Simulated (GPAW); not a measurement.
## Cost against accuracy in the optics of Te

How far do the settings move the optical read-outs of Te? The cell comes from an older database entry, whose edges can differ from later determinations, mostly by under a per cent.

Method: DFT, PBE, plane-wave PAW (GPAW data sets), scalar-relativistic, RPA, optical limit, in GPAW 26.7.0.

Most raw output is cut from this account.

The database entry behind the starting cell differs from later determinations by our own check (inner coordinate of an old entry), so it need not match the best structure at ambient conditions.

## (1) The starting structure

The structure is trigonal, space group P3_121 (No. 152). Conventional cell: a = 4.454 Å, b = 4.454 Å, c = 5.924 Å, α = 90.00°, β = 90.00°, γ = 120.00°. Te has 2 Te at 2.86 Å nearest.

## (2) Ground state

First the ground state: is it a metal or has it a gap?

This step: DFT, PBE, plane-wave PAW (GPAW data sets), scalar-relativistic, ground state (GPAW 26.7.0).

gs.py reads:

```python
from ase import Atoms
from ase.dft.bandgap import bandgap
from gpaw import GPAW, PW, FermiDirac

atoms = Atoms(['Te', 'Te', 'Te'],
              cell=[[4.454000000026, 0.000000000000, 0.000000000000],
                    [-2.227000000013, 3.857277148478, 0.000000000000],
                    [0.000000000000, 0.000000000000, 5.924000000000]],
              scaled_positions=[[0.731000000000, 0.731000000000, 0.000000000000],
                                [0.000000000000, 0.269000000000, 0.666666666667],
                                [0.269000000000, 0.000000000000, 0.333333333333]],
              pbc=[True, True, True])
atoms.calc = GPAW(mode=PW(500), xc='PBE', kpts={'size': (6, 6, 4), 'gamma': True},
                  occupations=FermiDirac(0.05), maxiter=150, txt='gs.txt')
print('energy (eV)', atoms.get_potential_energy())
print('Fermi level (eV)', atoms.calc.get_fermi_level())
print('valence electrons', atoms.calc.get_number_of_electrons())
print('gap (eV)', bandgap(atoms.calc, output=None)[0])
print('direct gap (eV)', bandgap(atoms.calc, direct=True, output=None)[0])
atoms.calc.write('gs.gpw')
```

On the command line:

```sh
$ OMP_NUM_THREADS=1 python gs.py
```

The job ended after 22 s (1 thread of Arm Neoverse V1, shared host; peak memory 0.18 GiB).

Numbers from this step:

- energy: -9.603 eV
- Fermi energy: 5.834 eV
- gap on the k-mesh: 0.1696 eV
- direct gap on the mesh: 0.1696 eV
- electrons: 18

There is a gap, 0.17 eV on this mesh (points off the mesh can give less), so no carriers' term is needed.

## (3) Bands for the response

The response needs many more empty bands than the density does.

This step: DFT, PBE, plane-wave PAW (GPAW data sets), scalar-relativistic, bands at fixed density (GPAW 26.7.0).

nscf.py reads:

```python
from ase.dft.bandgap import bandgap
from gpaw import GPAW, FermiDirac

calc = GPAW('gs.gpw').fixed_density(kpts={'size': (12, 12, 7), 'gamma': True}, nbands=63, convergence={'bands': 57},
                                    occupations=FermiDirac(0.001), txt='nscf.txt')
print('gap (eV)', bandgap(calc, output=None)[0])
print('direct gap (eV)', bandgap(calc, direct=True, output=None)[0])
print('top band over the Fermi level (eV)', min(calc.get_eigenvalues(kpt=k)[56] for k in range(len(calc.get_ibz_k_points()))) - calc.get_fermi_level())
calc.write('full.gpw', mode='all')
```

On the command line:

```sh
$ OMP_NUM_THREADS=1 python nscf.py
```

The job ended after 22 min (1 thread; peak memory 1 GiB).

Numbers from this step:

| Quantity | Value |
| --- | --- |
| gap on the k-mesh | 0.4957 eV |
| direct gap on the mesh | 0.5027 eV |

## (4) Dielectric function, RPA

Transitions between filled and empty bands, summed over the zone, give the optical response, so mesh, band count and broadening shape it.

The induced potential is part of this response.

This step: DFT, PBE, plane-wave PAW (GPAW data sets), scalar-relativistic, RPA, optical limit (GPAW 26.7.0).

df.py reads:

```python
from gpaw.response.df import DielectricFunction

df = DielectricFunction('full.gpw', frequencies={'type': 'nonlinear', 'domega0': 0.03, 'omega2': 8},
                        ecut=80,
                        eta=0.15,
                        nbands=57,
                        txt='df.txt')
for direction in ['x', 'z']:
    df.get_dielectric_function(xc='RPA', direction=direction, filename=f'df_{direction}.csv')
```

On the command line:

```sh
$ OMP_NUM_THREADS=1 python df.py
```

Run time: 2 min. Hardware: 1 thread; peak memory 0.91 GiB.

This step gave:

* electronic dielectric constant ε∞, mean over x, y and z (by symmetry where fewer were run): 43.09

Sum at mesh points, not converged in k; values under the direct gap are tails of Lorentzian lines. Im ε against photon energy; read off at these points:

```tsv
photon energy (eV)	E ∥ x	E ∥ z
0.0	0	0
1.0	18.6	57.0
1.5	41.9	70.5
1.7	51.1	62.1
2.0	33.8	41.7
3.0	7.75	9.13
4.0	2.95	4.43
5.0	2.20	3.43
6.0	2.24	3.06
7.0	4.28	3.29
8.0	4.33	2.47
9.0	2.95	1.88
10.0	2.01	1.35
11.0	1.34	0.972
12.0	1.01	0.748
13.0	0.780	0.557
14.0	0.703	0.530
15.0	0.870	0.639
16.0	0.737	0.675
17.0	0.571	0.473
18.0	0.441	0.357
19.0	0.322	0.271
```

The Im ε (E ∥ x) has its highest peak at 1.66 eV. 

## (5) Another setting tried

In this try the input is made faulty on purpose, to show what that does.

Changes to df.py since step 4:

```diff
@@ -5,5 +5,5 @@
                         eta=0.15,
-                        nbands=57,
+                        nbands=10,
                         txt='df.txt')
-for direction in ['x', 'z']:
+for direction in ['x']:
     df.get_dielectric_function(xc='RPA', direction=direction, filename=f'df_{direction}.csv')
```

On the command line:

```sh
$ OMP_NUM_THREADS=1 python df.py
```

The job ended after 20 s (1 thread; peak memory 0.68 GiB).

The run finished. A setting was moved off its sound value on purpose, so it serves as a test and not as the result.

The fault put into the input: too few bands in the response.

The base run's input doesn't have this fault.

ε∞ along x goes from 37.0 to 29.0, at about the same cost with the bands' step included (this step alone took 20 s, against 2 min).

The runs together. Im ε against photon energy; read off at these points:

```tsv
photon energy (eV)	sound run	this run
0.00	0	0
0.50	14.9	14.1
1.00	18.6	16.9
1.50	41.9	35.2
1.66	51.9	43.4
2.00	33.8	24.3
2.50	17.0	8.54
3.00	7.75	2.67
3.50	4.73	1.67
4.00	2.95	1.10
4.50	2.70	1.09
5.00	2.20	0.793
5.50	2.01	0.578
6.00	2.24	0.415
6.50	2.94	0.394
7.00	4.28	0.336
7.50	4.58	0.107
8.00	4.33	0.0566
8.50	3.98	0.0425
9.00	2.95	0.0380
9.50	2.53	0.0361
10.00	2.01	0.0370
10.50	1.64	0.0455
11.00	1.34	0.0526
11.50	1.20	0.0417
12.00	1.01	0.0532
12.50	0.882	0.0623
13.00	0.780	0.0648
13.50	0.697	0.0885
14.00	0.703	0.132
14.50	0.713	0.162
15.00	0.870	0.0342
15.50	0.826	0.0126
16.00	0.737	0.00832
16.50	0.672	0.00649
17.00	0.571	-
17.50	0.490	-
18.00	0.441	-
18.50	0.376	-
19.00	0.322	-
19.50	0.313	-
```

## (6) Fewer bands

The geometry of step 4 again, with the band count changed.

How many empty bands does the window need?

Changes to df.py since step 5:

```diff
@@ -5,3 +5,3 @@
                         eta=0.15,
-                        nbands=10,
+                        nbands=25,
                         txt='df.txt')
```

On the command line:

```sh
$ OMP_NUM_THREADS=1 python df.py
```

Wall time 56 s (1 thread); peak memory 0.82 GiB.

This step gave:

* electronic dielectric constant ε∞ along x: 36.74

The runs together. Im ε against photon energy; read off at these points:

```tsv
photon energy (eV)	base run	fewer bands
0.0	0	0
1.0	18.6	18.4
1.7	51.1	50.8
2.0	33.8	33.7
3.0	7.75	7.76
4.0	2.95	2.93
5.0	2.20	2.17
6.0	2.24	2.19
7.0	4.28	4.14
8.0	4.33	4.21
9.0	2.95	3.08
10.0	2.01	2.12
11.0	1.34	-
12.0	1.01	-
13.0	0.780	-
14.0	0.703	-
15.0	0.870	-
16.0	0.737	-
17.0	0.571	-
18.0	0.441	-
19.0	0.322	-
```

ε∞ along x goes from 37.0 to 36.7, at about the same cost with the bands' step included (this step alone took 56 s, against 2 min). The two runs hold different numbers of directions, so their times don't compare closely.

## (7) Local-field cutoff, 100 eV

Local fields come from the short-wavelength part of the response; the cutoff sets how many plane waves describe it.

df.py reads:

```python
from gpaw.response.df import DielectricFunction

df = DielectricFunction('full.gpw', frequencies={'type': 'nonlinear', 'domega0': 0.03, 'omega2': 8},
                        ecut=100,
                        eta=0.15,
                        nbands=57,
                        txt='df.txt')
for direction in ['z']:
    df.get_dielectric_function(xc='RPA', direction=direction, filename=f'df_{direction}.csv')
```

On the command line:

```sh
$ OMP_NUM_THREADS=1 python df.py
```

Elapsed: 2.2 min, on 1 thread; peak memory 1.4 GiB.

Read-outs, printed or worked out from the files:

* electronic dielectric constant ε∞ along z: 55.28

The runs together. Im ε against photon energy; read off at these points:

```tsv
photon energy (eV)	base run	local-field cutoff, 100 eV
0.0	0	0
0.5	12.4	12.4
1.0	57.0	57.0
1.5	70.5	70.4
2.0	41.7	41.7
2.5	20.0	20.0
3.0	9.13	9.13
3.5	6.19	6.20
4.0	4.43	4.43
4.5	3.82	3.82
5.0	3.43	3.43
5.5	3.27	3.27
6.0	3.06	3.06
6.5	3.27	3.27
7.0	3.29	3.29
7.5	2.31	2.31
8.0	2.47	2.47
8.5	2.29	2.29
9.0	1.88	1.88
9.5	1.56	1.56
10.0	1.35	1.35
10.5	1.07	1.07
11.0	0.972	0.971
11.5	0.909	0.909
12.0	0.748	0.748
12.5	0.623	0.623
13.0	0.557	0.556
13.5	0.518	0.518
14.0	0.530	0.530
14.5	0.521	0.521
15.0	0.639	0.639
15.5	0.785	0.785
16.0	0.675	0.675
16.5	0.601	0.601
17.0	0.473	0.473
17.5	0.418	0.418
18.0	0.357	0.357
18.5	0.309	0.309
19.0	0.271	0.271
19.5	0.256	0.256
```

ε∞ along z stays at 55.3, at about the same cost with the bands' step included (this step alone took 2.2 min, against 2 min). The two runs hold different numbers of directions, so their times don't compare closely.

## (8) Results

| Item | Value |
| --- | --- |
| electronic dielectric constant ε∞, mean over x, y and z (by symmetry where fewer were run) (RPA) | 43.1 |

In words: ε∞ changes by under 1 % in “fewer bands, E ∥ x” and “local-field cutoff, 100 eV, E ∥ z”. On the mesh the gap is 0.50 eV and the least direct gap 0.50 eV. Excitons and phonon-assisted transitions are missing; PBE gaps are as a rule too small, which pulls the onset down and ε∞ up. Spin-orbit coupling is left out although heavy atoms are present. The gap is small and seen on the mesh alone; bands may touch between the points, and no carriers' term was added. In the base run the sum runs over mesh points 0.15 Å⁻¹ apart with no interpolation, so peaks are partly noise of the mesh; over so small a direct gap single mesh points weigh heavily, so ε∞, n and their changes from run to run can be far off.

[Machine, clock and banner lines and Python warnings are left out of the logs.]

[Logs are printed without paths, hosts, clocks, repeated set-up lines and the standing remarks that a program may print on its own settings, such as how far it seeks lower states.]

[Hosts, paths, dates, database ids (printed as entryN), source tags and the programs' standing remarks are cut or masked in the printed files.]
